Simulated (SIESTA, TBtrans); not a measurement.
# Green-function transport: point contact of two Pd(111) tips, apexes (Pd and Pd) 3.14 Å apart as built, 3 x 3 cell (relaxed at zero bias, lead layers held), part 2 of 3

The experiment to be met: low-temperature conductance histograms of Rh, Pd, Ir and Pt show a single peak, centred between 1.5 and 2.5 G0, taken as a one-atom contact (Quantum properties of atomic-sized conductors (review, 2002), arXiv cond-mat/0208239). Aim: how much does the transmission of point contact of two Pd(111) tips, apexes (Pd and Pd) 3.14 Å apart as built, 3 x 3 cell (relaxed at zero bias, lead layers held) hang on the level of theory, and what does each level cost? The current runs along the third cell vector; the first and last atoms are layers of the leads.

SIESTA 5.4.2 and TBtrans 5.4.2; PBE, numerical atomic orbitals (SZP), PseudoDojo norm-conserving files converted to PSML; other levels are named step by step (the session's first sound run).

So far. Step 2 (Relaxing the channel): The path lists 7 of the run's 8 geometries; the energy of the last one is missing from the table. From the first geometry to the last the energy changes by -0.393 eV. Step 3 (The electrode): SIESTA lists orbital radii in bohr. The longest on the lead's atoms, 7.50 bohr, is 3.97 Å, so two such orbitals overlap up to 7.94 Å; the nearest atoms of layers two apart are 9.24 Å apart. The projectors of the pseudopotentials let the Hamiltonian reach a little farther than the overlap.

In doubt: a PseudoDojo file used here is known to give poor structures and forces, which bears on pressures, cells, forces and phonons.

### Step 4. The junction at zero bias, case PBE, SZP, periodic

This step: PBE, numerical atomic orbitals (SZP), PseudoDojo norm-conserving files converted to PSML; periodic run of the junction (SIESTA 5.4.2).

System of this step: point contact of two Pd(111) tips, apexes (Pd and Pd) 3.14 Å apart as built, 3 x 3 cell as built, then relaxed. The cell holds 71 atoms: 71 Pd. Its edges and angles: a = 8.358 Å, b = 8.358 Å, c = 25.660 Å, α = 90.0°, β = 90.0°, γ = 60.0°. Regions: left electrode layer, 27 atoms (27 Pd); scattering region, 17 atoms (17 Pd); right electrode layer, 27 atoms (27 Pd). The structure's axis is c.

The junction runs as a periodic cell, and its Hamiltonian is saved for the transmission.

Input file DEV.fdf:

```
SystemLabel DEV
NumberOfAtoms 71
NumberOfSpecies 1
%block ChemicalSpeciesLabel
  1 46 Pd
%endblock ChemicalSpeciesLabel
LatticeConstant 1.0 Ang
%block LatticeVectors
  8.358002 0.000000 0.000000
  4.179001 7.238242 0.000000
  0.000000 0.000000 25.660125
%endblock LatticeVectors
AtomicCoordinatesFormat Ang
%block AtomicCoordinatesAndAtomicSpecies
  0.000000 0.000000 1.137380 1
  1.393000 2.412747 1.137380 1
  2.786001 4.825495 1.137380 1
  2.786001 0.000000 1.137380 1
  4.179001 2.412747 1.137380 1
  5.572001 4.825495 1.137380 1
  5.572001 0.000000 1.137380 1
  6.965002 2.412747 1.137380 1
  8.358002 4.825495 1.137380 1
  1.393000 0.804249 3.412140 1
  2.786001 3.216997 3.412140 1
  4.179001 5.629744 3.412140 1
  4.179001 0.804249 3.412140 1
  5.572001 3.216997 3.412140 1
  6.965002 5.629744 3.412140 1
  6.965002 0.804249 3.412140 1
  8.358002 3.216997 3.412140 1
  9.751003 5.629744 3.412140 1
  2.786001 1.608498 5.686900 1
  4.179001 4.021246 5.686900 1
  5.572001 6.433993 5.686900 1
  5.572001 1.608498 5.686900 1
  6.965002 4.021246 5.686900 1
  8.358002 6.433993 5.686900 1
  8.358002 1.608498 5.686900 1
  9.751003 4.021246 5.686900 1
  11.144003 6.433993 5.686900 1
  5.572065 4.815929 7.818992 1
  4.189970 2.419081 7.820387 1
  6.956750 2.417586 7.818992 1
  5.571930 3.216955 9.896897 1
  5.571646 3.216791 13.477825 1
  5.571466 4.812457 15.559473 1
  4.190143 2.419181 15.559918 1
  6.953443 2.418803 15.559474 1
  2.786001 1.608498 17.698464 1
  4.179001 4.021246 17.698464 1
  5.572001 6.433993 17.698464 1
  5.572001 1.608498 17.698464 1
  6.965002 4.021246 17.698464 1
  8.358002 6.433993 17.698464 1
  8.358002 1.608498 17.698464 1
  9.751003 4.021246 17.698464 1
  11.144003 6.433993 17.698464 1
  0.000000 0.000000 19.973224 1
  1.393000 2.412747 19.973224 1
  2.786001 4.825495 19.973224 1
  2.786001 0.000000 19.973224 1
  4.179001 2.412747 19.973224 1
  5.572001 4.825495 19.973224 1
  5.572001 0.000000 19.973224 1
  6.965002 2.412747 19.973224 1
  8.358002 4.825495 19.973224 1
  1.393000 0.804249 22.247985 1
  2.786001 3.216997 22.247985 1
  4.179001 5.629744 22.247985 1
  4.179001 0.804249 22.247985 1
  5.572001 3.216997 22.247985 1
  6.965002 5.629744 22.247985 1
  6.965002 0.804249 22.247985 1
  8.358002 3.216997 22.247985 1
  9.751003 5.629744 22.247985 1
  2.786001 1.608498 24.522745 1
  4.179001 4.021246 24.522745 1
  5.572001 6.433993 24.522745 1
  5.572001 1.608498 24.522745 1
  6.965002 4.021246 24.522745 1
  8.358002 6.433993 24.522745 1
  8.358002 1.608498 24.522745 1
  9.751003 4.021246 24.522745 1
  11.144003 6.433993 24.522745 1
%endblock AtomicCoordinatesAndAtomicSpecies
XC.Functional GGA
XC.Authors PBE
PAO.BasisSize SZP
PAO.EnergyShift 0.01 Ry
PAO.SplitNorm 0.15
Mesh.Cutoff 250 Ry
ElectronicTemperature 300 K
Spin non-polarized
MaxSCFIterations 200
SCF.MustConverge true
SCF.DM.Tolerance 0.0001
SCF.H.Tolerance 0.001 eV
SCF.Mixer.Method Pulay
SCF.Mixer.Weight 0.05
SCF.Mixer.History 10
WriteMullikenPop 1
%block kgrid.MonkhorstPack
  3 0 0 0.0
  0 3 0 0.0
  0 0 1 0.0
%endblock kgrid.MonkhorstPack
%block TS.Elecs
  Left
  Right
%endblock TS.Elecs
%block TS.Elec.Left
  HS ELEC.TSHS
  chemical-potential Left
  semi-inf-direction -A3
  electrode-position 1
  bulk false
  Eta 0.0001 eV
  Out-of-core true
  tbt.Out-of-core false
%endblock TS.Elec.Left
%block TS.Elec.Right
  HS ELEC.TSHS
  chemical-potential Right
  semi-inf-direction +A3
  electrode-position end -1
  bulk false
  Eta 0.0001 eV
  Out-of-core true
  tbt.Out-of-core false
%endblock TS.Elec.Right
%block TS.ChemPots
  Left
  Right
%endblock TS.ChemPots
%block TS.ChemPot.Left
  mu V/2
  contour.eq
    begin
      C-Left
      T-Left
    end
%endblock TS.ChemPot.Left
%block TS.Contour.C-Left
  part circle
  from -110.0 eV + V/2 to -10 kT + V/2
  points 40
  method g-legendre
%endblock TS.Contour.C-Left
%block TS.Contour.T-Left
  part tail
  from prev to inf
  points 10
  method g-fermi
%endblock TS.Contour.T-Left
%block TS.ChemPot.Right
  mu -V/2
  contour.eq
    begin
      C-Right
      T-Right
    end
%endblock TS.ChemPot.Right
%block TS.Contour.C-Right
  part circle
  from -110.0 eV - V/2 to -10 kT - V/2
  points 40
  method g-legendre
%endblock TS.Contour.C-Right
%block TS.Contour.T-Right
  part tail
  from prev to inf
  points 10
  method g-fermi
%endblock TS.Contour.T-Right
TS.Elecs.Neglect.Principal true
TS.Contours.Eq.Pole 2.5 eV
%block TS.Contours.nEq
  neq
%endblock TS.Contours.nEq
%block TS.Contour.nEq.neq
  part line
  from -|V|/2 - 5 kT to |V|/2 + 5 kT
  delta 0.02 eV
  method mid-rule
%endblock TS.Contour.nEq.neq
SaveElectrostaticPotential true
DM.UseSaveDM true
SolutionMethod diagon
TS.HS.Save true
```

On the command line:

```
$ OMP_NUM_THREADS=1 mpirun -n 4 siesta DEV.fdf > periodic.scf0.out
```

Log:

```text
[set-up: chosen lines alone; mixer, timer, moment and ruler lines and repeats of a warning are left out throughout]
                           *  WELCOME TO SIESTA  *
reinit: Reading from file DEV.fdf
reinit: System Label: DEV
Semicore shell(s) with  8 electrons included in the valence for Pd
# WARNING: This information might be incomplete!
siesta: System type = bulk
initatomlists: Number of atoms, orbitals, and projectors:     71   923  1278
redata: Spin configuration                          = none
redata: Mesh Cutoff                                 =   250.0000 Ry
redata: Max. number of SCF Iter                     =      200
Total number of electrons:  1278.000000
siesta: k-grid: Number of k-points = 5
Attempting to read DM from file... Failed...
InitMesh: MESH = 72 x 72 x 250 = 1296000
InitMesh: Mesh cutoff (required, used) =   250.000   262.340 Ry
[...]
iscf     Eharris(eV)        E_KS(eV)     FreeEng(eV)     dDmax    Ef(eV) dHmax(eV)
   scf:    1  -261138.661234  -261573.127062  -261573.518721  0.750517 -4.886997 24.769842
   scf:    2  -253809.275870  -259277.278590  -259277.420512  0.774881 -4.960633156.080700
   scf:    3  -261657.718044  -261624.229981  -261624.648227  0.766868 -5.033590 13.491499
   scf:    4  -261635.118935  -261632.024239  -261632.444972  0.016342 -5.039124  6.835165
   scf:    5  -261632.636854  -261632.336628  -261632.757813  0.001296 -5.039858  7.020188
   scf:    6  -261639.225686  -261642.598266  -261643.044150  0.129066 -5.187451  3.761056
   scf:    7  -261632.005000  -261639.530176  -261639.993347  0.045527 -5.360696  8.386756
   scf:    8  -261647.895577  -261645.246632  -261645.716357  0.078047 -5.416728  5.305169
   scf:    9  -261644.801806  -261649.718361  -261650.193761  0.097108 -5.611087  3.243995
   scf:   10  -261649.093150  -261649.600664  -261650.074806  0.018274 -5.697249  4.248720
   scf:   11  -261651.767695  -261651.983467  -261652.466007  0.041434 -5.711239  0.441420
   scf:   12  -261651.651474  -261651.886731  -261652.368461  0.005706 -5.712288  1.144414
   scf:   13  -261651.802632  -261651.872730  -261652.354619  0.006234 -5.705890  1.377888
   scf:   14  -261652.104242  -261652.067462  -261652.553330  0.010806 -5.700316  0.619470
   scf:   15  -261652.093155  -261652.088354  -261652.575440  0.005531 -5.694096  0.145615
   scf:   16  -261652.085372  -261652.088207  -261652.575941  0.001790 -5.693321  0.116044
   scf:   17  -261652.088582  -261652.089105  -261652.577347  0.001050 -5.692541  0.042189
   scf:   18  -261652.088660  -261652.088923  -261652.577600  0.000569 -5.691916  0.038648
   scf:   19  -261652.088375  -261652.088746  -261652.577671  0.000477 -5.691534  0.045859
   scf:   20  -261652.088550  -261652.088710  -261652.578104  0.000590 -5.690935  0.022781
   scf:   21  -261652.087749  -261652.088256  -261652.578441  0.000884 -5.689644  0.027781
   scf:   22  -261652.086143  -261652.087272  -261652.578662  0.001145 -5.687570  0.032162
   scf:   23  -261652.086878  -261652.087096  -261652.578729  0.000299 -5.686867  0.015071
   scf:   24  -261652.087014  -261652.087056  -261652.578744  0.000042 -5.686555  0.011189
   scf:   25  -261652.086999  -261652.087030  -261652.578773  0.000132 -5.685933  0.007789
   scf:   26  -261652.086951  -261652.086992  -261652.578782  0.000087 -5.685543  0.006185
   scf:   27  -261652.086952  -261652.086972  -261652.578785  0.000051 -5.685428  0.004254
   scf:   28  -261652.086914  -261652.086944  -261652.578787  0.000025 -5.685368  0.003245
   scf:   29  -261652.086900  -261652.086922  -261652.578788  0.000017 -5.685335  0.002605
   scf:   30  -261652.086871  -261652.086897  -261652.578789  0.000043 -5.685293  0.002589
   scf:   31  -261652.086809  -261652.086853  -261652.578791  0.000030 -5.685230  0.000941
SCF Convergence by DM+H criterion
max |DM_out - DM_in|         :     0.0000298290
max |H_out - H_in|      (eV) :     0.0009412943
SCF cycle converged after 31 iterations
[...]
siesta: E_KS(eV) =          -261652.0869
[...]
Max    0.492429    constrained
[...]
siesta: Final energy (eV):
siesta:  Band Struct. =  -42003.403209
siesta:       Kinetic =   87112.683403
siesta:       Hartree =  477042.681039
siesta:         Edftu =       0.000000
siesta:       Eso     =       0.000000
siesta:    Ext. field =       0.000000
siesta:         Exch. =  -38420.966787
siesta:         Corr. =   -2305.698432
siesta:     Bulk bias =       0.000000
siesta:   Exch.-corr. =  -40726.665218
siesta:  Ion-electron =-1049577.795485
siesta:       Ion-ion =  264497.009408
siesta:       Ekinion =       0.000000
siesta: D3 dispersion =       0.000000
siesta:         Total = -261652.086853
siesta:         Fermi =      -5.685230
[...]
WARNING: BASIS_ENTHALPY and BASIS_HARRIS_ENTHALPY files are deprecated. They will be removed in future releases.
[...]
dhscf: Vacuum level (max, mean) =   -0.486466   -0.741013 eV
[...]
Job completed
Job completed
```

Run time: 3.4 min. Hardware: 4 MPI ranks of Arm Neoverse V2, shared host; peak memory 1.4 GiB.

Numbers from this step:

```
free energy  : -261652.5788 eV
Fermi energy : -5.685 eV
orbitals     : 923
```

This run is periodic; the leads' self-energies come in only at the next step. The largest force on an atom between the electrode layers is 0.60 eV/Å; atoms there that the relaxation held count too.

### Step 5. T(E) at 0 V, case PBE, SZP, periodic

This step: PBE, numerical atomic orbitals (SZP), PseudoDojo norm-conserving files converted to PSML; Hamiltonian of the periodic cell between leads' self-energies (TBtrans 5.4.2).

T(E) comes from the Green function of the saved Hamiltonian with both leads attached, energy by energy.

Input file TBT.fdf:

```
TS.Voltage 0 eV
TBT.HS DEV.TSHS
%block TBT.k
  4 0 0 0.0
  0 4 0 0.0
  0 0 1 0.0
%endblock TBT.k
%block TBT.Contour.line
  from -0.62 eV to 0.62 eV
  delta 0.04 eV
  method mid-rule
%endblock TBT.Contour.line
TBT.T.Bulk true
TBT.DOS.Gf true
TBT.T.Eig 5
TBT.Elecs.Eta 0.0001 eV
%include DEV.fdf
```

On the command line:

```
$ OMP_NUM_THREADS=1 mpirun -n 4 tbtrans TBT.fdf > periodic.tbt0.out
```

Log:

```text
[set-up: chosen lines alone; mixer, timer, moment and ruler lines and repeats of a warning are left out throughout]
                           *  WELCOME TO TBtrans  *
reinit: Reading from file TBT.fdf
reinit: System Label: DEV
tbt: Number of transport k-points = 10
tbt: Electronic temperature (reference)             =  300.0000 K
tbt: No applied bias
tbt:           >> Electrodes <<
tbt: >> Left
tbt:   Chemical shift                               =    0.000000 eV
tbt:   Electronic temperature                       =  300.000000 K
tbt:   Electrode self-energy imaginary Eta          =  0.1000E-03 eV
tbt: >> Right
tbt:   Chemical shift                               =    0.000000 eV
tbt:   Electronic temperature                       =  300.000000 K
tbt:   Electrode self-energy imaginary Eta          =  0.1000E-03 eV
ts:              >> TBtrans contour <<
 Left principal cell is perfect!
 Right principal cell is perfect!
Region (17): [A]-device
  [ 28 -- 44 ]
  [ 1 -- 27 ]
  [ 28 -- 32 ]
  [ 45 -- 71 ]
  [ 32 -- 44 ]
Region (2): [TRI] device region
tbt: [memory] sum of electrode and sparse: 33.654 MB
tbt: Estimated file size of DEV.TBT.nc: 1.111 MB
[...]
Currents (ensure entire Fermi function window):
Left -> Right, V [V] / I [A]:  0.00000     V /  0.00000     A
Left -> Right, V [V] / P [W]:  0.00000     V /  0.00000     W
```

Wall time 4.9 min (4 MPI ranks); peak memory 0.43 GiB.

This step gave:

```yaml
transmission_at_the_fermi_level: 0.8037
open_channels_of_the_lead: 12.04
conductance: 0.7673 G₀
```

One spin. The transmission by energy, zero at the Fermi level:

energy (eV), transmission and a bar from the least value:
```
   -0.600      0.937 #############################
   -0.560      0.635 ################
   -0.480      0.321 ###
   -0.440      0.257 
   -0.360      0.253 
   -0.320      0.301 ##
   -0.240      0.547 #############
   -0.200      0.589 ###############
   -0.160      0.701 ###################
   -0.080      0.948 ##############################
   -0.040      0.915 #############################
    0.000      0.804 ########################
    0.040      0.612 ###############
    0.080      0.555 #############
    0.160      0.448 ########
    0.200      0.456 #########
    0.240      0.470 #########
    0.320      0.496 ##########
    0.360      0.498 ###########
    0.440      0.498 ###########
    0.480      0.497 ###########
    0.560      0.496 ##########
    0.600      0.495 ##########
```

At the mean Fermi level; k in fractions of b1, b2. Transmission by k:

```
   k1         k2  weight       t
-0.25   1.13e-17   0.125   0.739
    0          0  0.0625  0.5194
  0.5  -2.26e-17  0.0625  0.6465
-0.25       0.25   0.125  0.9977
    0       0.25   0.125   0.739
 0.25       0.25   0.125  0.7367
  0.5       0.25   0.125  0.9943
-0.25        0.5   0.125  0.9943
    0        0.5  0.0625  0.6465
  0.5        0.5  0.0625  0.6446
```

One spin. Open channels of the lead against energy, zero at the Fermi level:

```
energy (eV)  open channels of the lead
     -0.600                       16.5
     -0.560                       16.5
     -0.520                       15.7
     -0.480                       15.7
     -0.440                       15.4
     -0.400                       15.7
     -0.360                       16.5
     -0.320                       16.0
     -0.280                       16.5
     -0.240                       18.0
     -0.200                       19.1
     -0.160                       18.7
     -0.120                       19.5
     -0.080                       16.1
     -0.040                       16.0
      0.000                       12.0
      0.040                       10.5
      0.080                       9.80
      0.120                       7.93
      0.160                       6.43
      0.200                       6.06
      0.240                       6.05
      0.280                       3.81
      0.320                       3.81
      0.360                       3.81
      0.400                       3.81
      0.440                       3.81
      0.480                       3.81
      0.520                       3.81
      0.560                       3.81
      0.600                       3.81
```

Eigenchannel transmission against energy, zero at the Fermi level:

```
energy (eV)  channel 1  channel 2  channel 3  channel 4  channel 5
     -0.600      0.575      0.230      0.117     0.0137    0.00115
     -0.560      0.406      0.126     0.0859     0.0153    0.00153
     -0.520      0.299     0.0788     0.0527     0.0163    0.00137
     -0.440      0.148     0.0545     0.0361     0.0174     4.4e-4
     -0.400      0.128     0.0590     0.0409     0.0176     2.5e-4
     -0.360      0.124     0.0637     0.0489     0.0157     1.9e-4
     -0.320      0.146     0.0846     0.0573     0.0124     1.5e-4
     -0.280      0.200      0.140     0.0800    0.00827     1.2e-4
     -0.200      0.303      0.160      0.122    0.00375     9.8e-5
     -0.160      0.410      0.157      0.131    0.00270     9.2e-5
     -0.120      0.457      0.201      0.126    0.00237     1.1e-4
     -0.080      0.533      0.289      0.124    0.00104     8.4e-5
     -0.040      0.489      0.276      0.149     5.2e-4     1.3e-4
      0.000      0.514      0.203     0.0861     2.6e-4     8.0e-5
      0.040      0.350      0.220     0.0414     1.4e-4     2.6e-5
      0.080      0.344      0.182     0.0282     7.3e-5     8.9e-6
      0.120      0.378     0.0725     0.0248     3.3e-5     2.2e-6
      0.160      0.421     0.0173    0.00982     2.0e-5     9.8e-7
      0.200      0.443    0.00852    0.00448     1.6e-5     5.6e-7
      0.280      0.489    0.00120     7.3e-4     1.0e-5     9.6e-8
      0.320      0.495     7.9e-4     4.1e-4     8.7e-6     7.7e-8
      0.360      0.497     5.7e-4     2.5e-4     7.6e-6     6.1e-8
      0.400      0.498     4.5e-4     1.7e-4     6.7e-6     4.9e-8
      0.440      0.498     3.8e-4     1.2e-4     5.9e-6     3.9e-8
      0.520      0.496     3.1e-4     8.6e-5     4.6e-6     2.5e-8
      0.560      0.495     2.9e-4     8.0e-5     4.1e-6     2.0e-8
      0.600      0.494     2.8e-4     7.8e-5     3.6e-6     1.7e-8
```

The conductance is 0.767 G0. The largest eigenchannels at the Fermi level pass 0.51, 0.20 and 0.086 (means over the transverse mesh). By hand: With G0 = 2e²/h = 77.48 µS, G = 0.767 × 77.48 µS = 59.5 µS, a resistance of 16.8 kΩ a cell.

### Step 6. Self-consistent junction, 0 V, case basis SZ

This step: PBE, numerical atomic orbitals (SZ), PseudoDojo norm-conserving files converted to PSML; periodic run of the junction (SIESTA 5.4.2).

Changed here: basis SZ. A smaller basis is cheaper as a rule and a larger one more complete; the conductance shows what that is worth. The electrode was run again at this level first.

DEV.fdf: that of step 4 with these lines changed.

```diff
@@ -88,3 +88,3 @@
 XC.Authors PBE
-PAO.BasisSize SZP
+PAO.BasisSize SZ
 PAO.EnergyShift 0.01 Ry
```

On the command line:

```
$ OMP_NUM_THREADS=1 mpirun -n 4 siesta DEV.fdf > sz.scf0.out
```

Log:

```text
[...]
initatomlists: Number of atoms, orbitals, and projectors:     71   710  1278
siesta: k-grid: Number of k-points = 5
Attempting to read DM from file... Failed...
InitMesh: MESH = 72 x 72 x 250 = 1296000
[...]
iscf     Eharris(eV)        E_KS(eV)     FreeEng(eV)     dDmax    Ef(eV) dHmax(eV)
[...]
scf:   25  -261571.846369  -261571.846366  -261572.319493  0.000043 -4.520111  0.001130
   scf:   26  -261571.846371  -261571.846369  -261572.319493  0.000013 -4.520123  0.001222
   scf:   27  -261571.846361  -261571.846365  -261572.319493  0.000015 -4.520118  0.001083
   scf:   28  -261571.846357  -261571.846361  -261572.319493  0.000026 -4.520064  0.000717
[...]
SCF Convergence by DM+H criterion
max |DM_out - DM_in|         :     0.0000261012
max |H_out - H_in|      (eV) :     0.0007170882
SCF cycle converged after 28 iterations
siesta:         Total = -261571.846361
siesta:         Fermi =      -4.520064
dhscf: Vacuum level (max, mean) =   -0.502590   -0.617452 eV
Job completed
```

It took 90 s on 4 MPI ranks; peak memory 1 GiB.

[end of part 2 of 3]

[Logs are printed without paths, hosts, clocks, repeated set-up lines and the standing remarks that a program may print on its own settings, such as how far it seeks lower states.]

[Hosts, paths, dates, database ids (printed as entryN), source tags and the programs' standing remarks are cut or masked in the printed files.]

[The hand estimate by Mott's formula is printed only where it lies within 25 % of the full integral.]
